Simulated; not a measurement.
**H_S in MgS (Fm-3m), charge 0**

How does the lattice of MgS (Fm-3m) respond to H_S at charge 0, and which states lie at the filling edge? The model is a cell of 54 host atoms with 1 S taken out and 1 H put in.

Program: an electronic-structure code. Level of theory: plane-wave PAW DFT, PBEsol; relaxation and single points of a defect supercell. Results are calculated unless marked as measured.

**1. The structure**

The cell holds 54 atoms: 27 Mg, 26 S and 1 H. Its edges and angles: a = 10.992 Å, b = 10.992 Å, c = 10.992 Å, α = 60.0°, β = 60.0°, γ = 60.0°. It derives from MgS (space group Fm-3m). Nearest the centre at fractional (0.500, 0.500, 0.500): H28 at 0.00 Å, Mg51 at 2.59 Å, Mg47 at 2.59 Å, Mg35 at 2.59 Å, Mg45 at 2.59 Å, Mg29 at 2.59 Å, Mg33 at 2.59 Å, S26 at 3.66 Å.

Coordinates:

```xyz
54
Lattice="0.0000 7.7729 7.7729 7.7729 0.0000 7.7729 7.7729 7.7729 0.0000" Properties=species:S:1:pos:R:3 pbc="T T T"
Mg    0.0000    0.0000    0.0000
S     2.5910    2.5910    2.5910
Mg    2.5910    2.5910    0.0000
S     5.1819    5.1819    2.5910
Mg    5.1819    5.1819    0.0000
S     7.7729    7.7729    2.5910
Mg    2.5910    0.0000    2.5910
S     5.1819    2.5910    5.1819
Mg    5.1819    2.5910    2.5910
S     7.7729    5.1819    5.1819
Mg    7.7729    5.1819    2.5910
S    10.3638    7.7729    5.1819
Mg    5.1819    0.0000    5.1819
S     7.7729    2.5910    7.7729
Mg    7.7729    2.5910    5.1819
S    10.3638    5.1819    7.7729
Mg   10.3638    5.1819    5.1819
S    12.9548    7.7729    7.7729
Mg    0.0000    2.5910    2.5910
S     2.5910    5.1819    5.1819
Mg    2.5910    5.1819    2.5910
S     5.1819    7.7729    5.1819
Mg    5.1819    7.7729    2.5910
S     7.7729   10.3638    5.1819
Mg    2.5910    2.5910    5.1819
S     5.1819    5.1819    7.7729
Mg    5.1819    5.1819    5.1819
H     7.7729    7.7729    7.7729
Mg    7.7729    7.7729    5.1819
S    10.3638   10.3638    7.7729
Mg    5.1819    2.5910    7.7729
S     7.7729    5.1819   10.3638
Mg    7.7729    5.1819    7.7729
S    10.3638    7.7729   10.3638
Mg   10.3638    7.7729    7.7729
S    12.9548   10.3638   10.3638
Mg    0.0000    5.1819    5.1819
S     2.5910    7.7729    7.7729
Mg    2.5910    7.7729    5.1819
S     5.1819   10.3638    7.7729
Mg    5.1819   10.3638    5.1819
S     7.7729   12.9548    7.7729
Mg    2.5910    5.1819    7.7729
S     5.1819    7.7729   10.3638
Mg    5.1819    7.7729    7.7729
S     7.7729   10.3638   10.3638
Mg    7.7729   10.3638    7.7729
S    10.3638   12.9548   10.3638
Mg    5.1819    5.1819   10.3638
S     7.7729    7.7729   12.9548
Mg    7.7729    7.7729   10.3638
S    10.3638   10.3638   12.9548
Mg   10.3638   10.3638   10.3638
S    12.9548   12.9548   12.9548
```

The host's dielectric constants go in as inputs: 5.53 for the electrons alone, 14.81 with the ions, from a response run on this crystal (DFPT, PBEsol) at that run's own cell.

The cell's shortest repeat is 11.0 Å.

Spin is on, and the cell's moment is fixed at 1 μB.

**2. Geometry, PBEsol**

Random displacements of about 0.05 Å break the site symmetry at the start, so that the relaxation can reach a distorted minimum if there is one. Forces are taken at one point at (¼, ¼, ¼). The electron count is odd, so at least one spin is unpaired; this run locks the moment at 1 μB.

q0_M1.relax/input.yaml reads:

```yaml
crystal:
  lattice:
    - [0.0, 2.59095128, 2.59095128]
    - [2.59095128, 0.0, 2.59095128]
    - [2.59095128, 2.59095128, 0.0]
  atoms:
    - { symbol: Mg, position: [0.0, 0.0, 0.0] }
    - { symbol: S, position: [0.5, 0.5, 0.5] }
  supercell: [3, 3, 3]
  defects: [{ substitution: { at: 27, symbol: H } }]
basis:
  ecutwfc: 420
  xc_grid: 2
hamiltonian:
  xc: pbesol
kpoints:
  mp_grid: { grid: [1, 1, 1], shift: [0.25, 0.25, 0.25] }
magnetization:
  spin_polarized: true
  initial_magnetization: 1
  spin_locking: { lock_magnetization: hard }
scf:
  occupations: { method: fixed }
  max_iter: 100
output:
  forces: true
  charged_corrections: { epsilon: 5.53, static_epsilon: 14.81 }
relax:
  f_tol: 0.02
  max_steps: 80
  random_displacement: { amplitude: 0.05, seed: 3834 }
checkpoint:
  write: "../q0_M1.relax.run"
  compress: false
  write_wavefunctions: true
  write_every: 100000
```

Started as:

```
> dft run input.yaml --threads 4 --pin off --max-ram 7536MiB --backend cpu --events-out ev --progress --plain --runs-dir out
```

Numbers of over 12 decimals in the logs are rounded to 6 here.

Log:

```text
[... repeated set-up lines and file paths are left out, and long positions are rounded to six places ...]
Engine: dft, aarch64-unknown-linux-gnu
Pseudopotentials: kind: paw
Pseudopotential: Mg, paw, valence charge 10, recommended cutoff 420 eV (normal), Mg.paw
Pseudopotential: S, paw, valence charge 6, recommended cutoff 420 eV (normal), S.paw
Pseudopotential: H, paw, valence charge 1, recommended cutoff 420 eV (normal), H.paw
Functional definition: PBEsol
  exchange = pbesol_x
  correlation = pbesol_c
Crystal: 54 atoms, lattice volume = 939.229 Å³
Basis set: ecut = 420 eV, 18197 PW (Γ), exchange–correlation on 150×150×150 points (8 copies of the dense FFT grid, shifted against one another)
Bands: 268, of which v1, the nominal top of the filled ones, is band 214 counted from 1 (213 counted from 0)
Symmetry: 1 space group operations
k-points: 1
Non-local potential: Mg, projectors of the file, l = 0: 3, l = 1: 2, l = 2: 1
Non-local potential: S, projectors of the file, l = 0: 2, l = 1: 2, l = 2: 2
Non-local potential: H, projectors of the file, l = 0: 2, l = 1: 1
PAW form: soft (Blöchl's): semilocal exchange-correlation on the pseudo side does not see the compensation charge
PAW frozen core: Mg, regenerated for the run's functional, and the local potential with it (the file was generated under x = pbe(κ = 0.804, μ = 0.219515), c = pbe(β = 0.066725))
PAW frozen core: S, regenerated for the run's functional, and the local potential with it (the file was generated under x = pbe(κ = 0.804, μ = 0.219515), c = pbe(β = 0.066725))
PAW one-centre angular grid: Mg, 110 points (default); XC on 64 Gauss nodes
PAW one-centre angular grid: S, 110 points (default); XC on 64 Gauss nodes
PAW one-centre angular grid: H, 110 points (default); XC on 64 Gauss nodes
Initial density: superposition of atomic densities (chi_scale 0.1, normalization cell, long waves kept (reshape's long-wave potential 0.17 eV rms))
Starting moments: Σ|m| = 1 μB on 54 of 54 sites
Initial wavefunctions: pseudopotential atomic-orbital guess
Functional: x = pbesol(κ = 0.804, μ = 0.123457), c = pbesol(β = 0.046)
iter 1 solved again at ethr=1.96e-3 eV; its pass at ethr=3.10e-3 eV (dr2=8.37e0 eV) is discarded
SCF iter   1: F=—  HF=-74721.453202 eV  |F-HF|=—  |Δ(HF+E_count)|=         —  Δρ=1.83e-2 (↑1.61e-2 ↓1.83e-2)  dr2=8.37e0  dr2_m=3.26e-2  M=1.000 μB ∫|m|=1.005 μB  β_m=0.30  ethr=1.96e-3  ⟨swp⟩=1.0  Hψ=2410  notcnv=0  defer=94
preconditioner: auto → Resta (q_TF=auto, 2.392 Å⁻¹)  ε∞=3.8  [insulator: Δε(μ)=0.492 eV  Ē_g=10.463 eV  n_scr=228 (ndim 8)  ℏωp=17.6 eV  f_vac=0.000  ε∞_Penn≈3.8]
spin=Collinear: Resta preconditioning applied to the charge; magnetization (m = ρ↑ − ρ↓) channel mixes plain (no charge-response kernel on spin).
SCF iter   2: F=—  HF=-74720.599901 eV  |F-HF|=—  |Δ(HF+E_count)|=   8.53e-1  Δρ=1.28e-2 (↑1.13e-2 ↓1.28e-2)  dr2=4.03e0  dr2_m=1.61e-2  M=1.000 μB ∫|m|=1.006 μB  β_m=0.63  ethr=1.96e-3  ⟨swp⟩=2.0  Hψ=539  notcnv=0  defer=99
SCF iter   3: F=—  HF=-74720.468398 eV  |F-HF|=—  |Δ(HF+E_count)|=   1.32e-1  Δρ=1.83e-3 (↑1.78e-3 ↓1.83e-3)  dr2=9.23e-2  dr2_m=2.07e-4  M=1.000 μB ∫|m|=1.042 μB  β_m=0.76  ethr=9.44e-4  ⟨swp⟩=3.0  Hψ=960  notcnv=0  defer=97
SCF iter   4: F=—  HF=-74720.511594 eV  |F-HF|=—  |Δ(HF+E_count)|=   4.32e-2  Δρ=2.86e-4 (↑2.81e-4 ↓2.86e-4)  dr2=1.92e-3  dr2_m=1.76e-5  M=1.000 μB ∫|m|=1.059 μB  β_m=0.86  ethr=2.16e-5  ⟨swp⟩=4.0  Hψ=615  notcnv=0  defer=105
SCF iter   5: F=—  HF=-74720.512442 eV  |F-HF|=—  |Δ(HF+E_count)|=   8.48e-4  Δρ=6.54e-5 (↑6.19e-5 ↓6.54e-5)  dr2=1.33e-4  dr2_m=7.93e-7  M=1.000 μB ∫|m|=1.061 μB  β_m=0.88  ethr=4.49e-7  ⟨swp⟩=2.5  Hψ=751  notcnv=0  defer=105
SCF iter   6: F=—  HF=-74720.512504 eV  |F-HF|=—  |Δ(HF+E_count)|=   6.26e-5  Δρ=1.47e-5 (↑1.47e-5 ↓1.36e-5)  dr2=8.12e-6  dr2_m=1.58e-7  M=1.000 μB ∫|m|=1.061 μB  β_m=0.90  ethr=2.34e-9  ⟨swp⟩=3.0  Hψ=1803  notcnv=0
SCF iter   7: F=-74720.512508 eV  HF=-74720.512508 eV  |F-HF|=3.77e-8  |Δ(HF+E_count)|=   3.94e-6  Δρ=3.72e-6 (↑3.72e-6 ↓3.64e-6)  dr2=6.48e-7  dr2_m=6.10e-9  M=1.000 μB ∫|m|=1.061 μB  ethr=1.90e-9  ⟨swp⟩=3.5  Hψ=1131  notcnv=0
SCF 1 converged in 7 iterations: F = -74720.512508 eV  dr2 = 6.48e-7
  greatest PAW one-centre occupation: 1.000 electrons in one spin orbital (limit 2), on the Mg atom at site 28 (counted from 0), in its partial waves of l = 0
relax step   1: F+E_penalty+E_count = -74720.51250826 eV  Δ(F+E_penalty+E_count) = +0.000e0 eV  max|allowed force component| = 5.485e-1 eV/Å  Δτ_max = 0.0000 Å  (7 SCF iters, dr2 threshold 1.00e-5 eV, accepted)
[... the SCF cycles and remarks between the steps are left out from here to the last step ...]
relax step   2: F+E_penalty+E_count = -74720.89358835 eV  Δ(F+E_penalty+E_count) = -3.811e-1 eV  max|allowed force component| = 1.899e-1 eV/Å  Δτ_max = 0.0979 Å  (5 SCF iters, dr2 threshold 1.88e-5 eV, accepted)
relax step   3: F+E_penalty+E_count = -74720.97759184 eV  Δ(F+E_penalty+E_count) = -8.400e-2 eV  max|allowed force component| = 1.459e-1 eV/Å  Δτ_max = 0.0833 Å  (6 SCF iters, dr2 threshold 2.25e-6 eV, accepted)
relax step   4: F+E_penalty+E_count = -74721.07298058 eV  Δ(F+E_penalty+E_count) = -9.539e-2 eV  max|allowed force component| = 2.647e-1 eV/Å  Δτ_max = 0.1962 Å  (6 SCF iters, dr2 threshold 2.55e-6 eV, accepted)
relax step   5: F+E_penalty+E_count = -74721.17587978 eV  Δ(F+E_penalty+E_count) = -1.029e-1 eV  max|allowed force component| = 2.578e-1 eV/Å  Δτ_max = 0.1960 Å  (5 SCF iters, dr2 threshold 4.13e-5 eV, accepted)
relax step   6: F+E_penalty+E_count = -74721.26865374 eV  Δ(F+E_penalty+E_count) = -9.277e-2 eV  max|allowed force component| = 1.663e-1 eV/Å  Δτ_max = 0.1952 Å  (4 SCF iters, dr2 threshold 6.31e-5 eV, accepted)
relax step   7: F+E_penalty+E_count = -74721.30625286 eV  Δ(F+E_penalty+E_count) = -3.760e-2 eV  max|allowed force component| = 9.381e-2 eV/Å  Δτ_max = 0.1950 Å  (5 SCF iters, dr2 threshold 1.15e-5 eV, accepted)
relax step   8: F+E_penalty+E_count = -74721.31059507 eV  Δ(F+E_penalty+E_count) = -4.342e-3 eV  max|allowed force component| = 4.325e-2 eV/Å  Δτ_max = 0.0308 Å  (5 SCF iters, dr2 threshold 2.80e-6 eV, accepted)
SCF iter   1: F=—  HF=-74721.313361 eV  |F-HF|=—  |Δ(HF+E_count)|=         —  Δρ=2.56e-4 (↑2.35e-4 ↓2.56e-4)  dr2=1.74e-3  dr2_m=1.68e-5  M=1.000 μB ∫|m|=1.066 μB  β_m=0.30  ethr=3.62e-6  ⟨swp⟩=5.5  Hψ=1092  notcnv=0  defer=103
SCF iter   2: F=—  HF=-74721.313239 eV  |F-HF|=—  |Δ(HF+E_count)|=   1.23e-4  Δρ=1.86e-4 (↑1.73e-4 ↓1.86e-4)  dr2=8.83e-4  dr2_m=9.57e-6  M=1.000 μB ∫|m|=1.066 μB  β_m=0.65  ethr=4.07e-7  ⟨swp⟩=1.0  Hψ=572  notcnv=0  defer=103
SCF iter   3: F=—  HF=-74721.313128 eV  |F-HF|=—  |Δ(HF+E_count)|=   1.11e-4  Δρ=1.93e-5 (↑1.93e-5 ↓1.83e-5)  dr2=1.62e-5  dr2_m=9.52e-8  M=1.000 μB ∫|m|=1.065 μB  β_m=0.75  ethr=2.07e-7  ⟨swp⟩=2.0  Hψ=827  notcnv=0  defer=100
SCF iter   4: F=—  HF=-74721.312786 eV  |F-HF|=—  |Δ(HF+E_count)|=   3.41e-4  Δρ=5.73e-6 (↑5.50e-6 ↓5.73e-6)  dr2=1.72e-6  dr2_m=4.40e-9  M=1.000 μB ∫|m|=1.065 μB  β_m=0.88  ethr=3.79e-9  ⟨swp⟩=2.0  Hψ=625  notcnv=0  defer=96
iter 5 did not close the SCF: its close was put off for a magnetic moment that had not settled (scf_convergence_deferred on its scf_iter line)
SCF iter   5: F=-74721.312786 eV  HF=-74721.312786 eV  |F-HF|=1.05e-8  |Δ(HF+E_count)|=   1.49e-7  Δρ=1.02e-6 (↑9.24e-7 ↓1.02e-6)  dr2=5.63e-8  dr2_m=6.54e-10  M=1.000 μB ∫|m|=1.065 μB  β_m=0.94  ethr=2.34e-11  ⟨swp⟩=2.5  Hψ=1652  notcnv=0
SCF iter   6: F=-74721.312786 eV  HF=-74721.312786 eV  |F-HF|=1.67e-9  |Δ(HF+E_count)|=   8.15e-9  Δρ=2.78e-7 (↑2.78e-7 ↓2.55e-7)  dr2=4.22e-9  dr2_m=1.04e-10  M=1.000 μB ∫|m|=1.065 μB  ethr=1.32e-11  ⟨swp⟩=2.0  Hψ=1342  notcnv=0
SCF 9 converged in 6 iterations: F = -74721.312786 eV  dr2 = 4.22e-9
relax step   9: F+E_penalty+E_count = -74721.31278599 eV  Δ(F+E_penalty+E_count) = -2.191e-3 eV  max|allowed force component| = 1.699e-2 eV/Å  Δτ_max = 0.0136 Å  (6 SCF iters, accepted)
NSCF: frozen V_eff on 1 k-points
the band table was solved once a step of the walk had ended and its energy, with any forces and stress, was formed, with the checks that follow a solve (2260 applications of the Hamiltonian). They found nothing against the state; [...]
SCF converged after 6 iterations
Stability checked in part: among states of this total moment the steps that led to this state did not find it unstable. No probe was made; neither looks for a lower state of another moment (fixed_total_moment; see scf.lower_state_search)
Magnetization: 1.0000 μB (214.0000 up, 213.0000 down)
Absolute magnetization: 1.0650 μB (∫|ρ↑−ρ↓|, with the PAW one-centre terms)
Spin contamination: 0.0028 ħ² per cell (⟨S²⟩ above its minimum at these occupations)
Per-site moments (μB) at R_I (Å): [(0.000378392, 1.070258), (0.000123471, 1.064666), (0.000572847, 1.062800), [... 51 left out ...]
Free energy (F): -74721.312786 eV
Harris-Foulkes:  -74721.312786 eV  (|F-HF|=1.67e-9)
Internal energy: -74721.312786 eV  (E = F + TS)
E sigma→0 (E₀):  -74721.312786 eV
Fermi energy:    8.801642 (↑ 8.801642, ↓ 6.236188) eV
--- Per-component energies (eV) ---
  E_band       = -8950.365817
  E_kinetic    = 4912.468492
  E_local      = -45085.773480  (includes V_loc(G=0)·N_el)
  E_nonlocal   = 3326.855354
  E_hartree    = 16054.240164
  E_xc         = -3325.649888
  E_vxc        = -3344.902899  (∫ρ·V_xc dr)
  E_paw        = -22790.475234  (= ΣΔE_a)
  E_vpaw       = -867.492499  (= ΣTr[D̂ρ^β])
  E_aug_tail   = -0.001167  (compensation charges beyond the density's cutoff)
  E_ewald      = -27816.176989
  E_core_change = 3.199963  (= ΣΔE_core)
  E_smearing   = -0.000000  (= −TS)
  E_closure    = 0.000000  (closes the sum)
  Σ components = -74721.312786   (vs F -74721.312786, Δ=0.00e0)
--- Forces (eV/Å), atoms counted from 1 ---
  atom   1  Mg    -0.00368759    -0.00381772    -0.00117340
  atom   2  S      0.00076463    -0.00035189    -0.00009157
  [... 25 atoms left out ...]
  atom  28  H     -0.00226177    -0.00106565     0.00102718
  atom  29  Mg     0.01613011     0.00116966    -0.00623802
  [... 3 atoms left out ...]
  atom  33  Mg    -0.00939146    -0.00653948    -0.01037261
  [... 1 atom left out ...]
  atom  35  Mg     0.01468193     0.00672499    -0.00940233
  [... 4 atoms left out ...]
  atom  40  S      0.01288195    -0.00992504    -0.00047668
  [... 3 atoms left out ...]
  atom  44  S     -0.00226594    -0.00233526     0.00323814
  atom  45  Mg    -0.00486035    -0.00522446     0.00783358
  atom  46  S      0.00171152    -0.00422499    -0.00626029
  atom  47  Mg     0.00452016     0.01532190     0.00153959
  [... 3 atoms left out ...]
  atom  51  Mg    -0.00461813     0.00789207     0.01155830
  [... 3 atoms left out ...]
  max |Σ_I F_I| component: 2.01e-5 eV/Å
--- Band table (eV) ---
  k-point 0 ↑: bands = ["-68.1174", "-68.1154", "-68.1153", "-68.0753", [... 260 left out ...] "13.6621", "13.6634", "13.7372", "13.7918"]
  k-point 0 ↓: bands = ["-68.1172", "-68.1152", "-68.1151", "-68.0743", [... 260 left out ...] "13.6815", "13.6827", "13.7696", "13.8041"]
--- Relaxed structure (9 steps of the walk, 9 accepted, 0 SCFs on fresh bases) ---
  F+E_penalty+E_count = -74721.31278599 eV   max|allowed force component| = 1.699e-2 eV/Å
  atoms:
    - { symbol: Mg, position: [-0.001962, -0.001648, -0.001475] }
    - { symbol: S, position: [0.165789, 0.166143, 0.166231] }
    [... 25 atoms left out ...]
    - { symbol: H, position: [0.534509, 0.535140, 0.535159] }
    - { symbol: Mg, position: [0.331275, 0.331091, 0.661093] }
    [... 3 atoms left out ...]
    - { symbol: Mg, position: [0.330953, 0.661533, 0.331466] }
    [... 1 atom left out ...]
    - { symbol: Mg, position: [0.346671, 0.660731, 0.660538] }
    [... 4 atoms left out ...]
    - { symbol: S, position: [0.827069, 0.171833, 0.499701] }
    [... 3 atoms left out ...]
    - { symbol: S, position: [0.826610, 0.499392, 0.172674] }
    - { symbol: Mg, position: [0.660896, 0.331039, 0.331711] }
    - { symbol: S, position: [0.836347, 0.500587, 0.500777] }
    - { symbol: Mg, position: [0.660184, 0.346906, 0.660653] }
    [... 3 atoms left out ...]
    - { symbol: Mg, position: [0.660092, 0.660736, 0.347050] }
    [... 3 atoms left out ...]
```

The job ended after 2.4 min (4 threads of Arm Neoverse V2, shared host; peak memory 2.8 GiB; 9.2 min of CPU time).

Step by step:

```
step  energy less that of the first step (eV)  largest force component (eV/Å)
   1                                   0.0000                          0.5485
   2                                  -0.3811                          0.1899
   3                                  -0.4651                          0.1459
   4                                  -0.5605                          0.2647
   5                                  -0.6634                          0.2578
   6                                  -0.7561                          0.1663
   7                                  -0.7937                          0.0938
   8                                  -0.7981                          0.0433
   9                                  -0.8003                          0.0170
```

The atoms that moved most (Å, from the sites as typed, ahead of the random displacement, the mean shift of all atoms taken out):

```
atom      dx      dy      dz  length
 H28   0.545   0.542   0.543   0.941
Mg35  -0.096   0.056   0.060   0.126
Mg47   0.057  -0.097   0.057   0.126
Mg51   0.059   0.056  -0.095   0.125
Mg29  -0.063  -0.059  -0.031   0.091
Mg45  -0.032  -0.057  -0.061   0.089
Mg33  -0.056  -0.033  -0.056   0.086
 S12  -0.055  -0.006   0.041   0.069
```

The largest force component ends at 0.0170 eV/Å, within the tolerance of 0.02 eV/Å. The energy fell by 0.80 eV, counted from the randomly displaced start.

Neighbours of H28 at the end:

```
atom  distance (Å)
Mg35         2.068
Mg51         2.070
Mg47         2.070
 S34         2.986
 S30         2.987
 S46         2.988
Mg33         3.277
Mg29         3.279
Mg45         3.280
```

[end of part 1 of 2]

[Logs are printed without paths, hosts, clocks, repeated set-up lines and the standing remarks that a program may print on its own settings, such as how far it seeks lower states.]

[Hosts, paths, dates, database ids (printed as entryN), source tags and the programs' standing remarks are cut or masked in the printed files.]

[A defect's name tells the site on which it was built; relaxed atoms can leave that site.]

[For some hosts the program warned that the k-mesh of the response run may be too coarse for force constants and the static dielectric constant; such warnings are not shown here.]
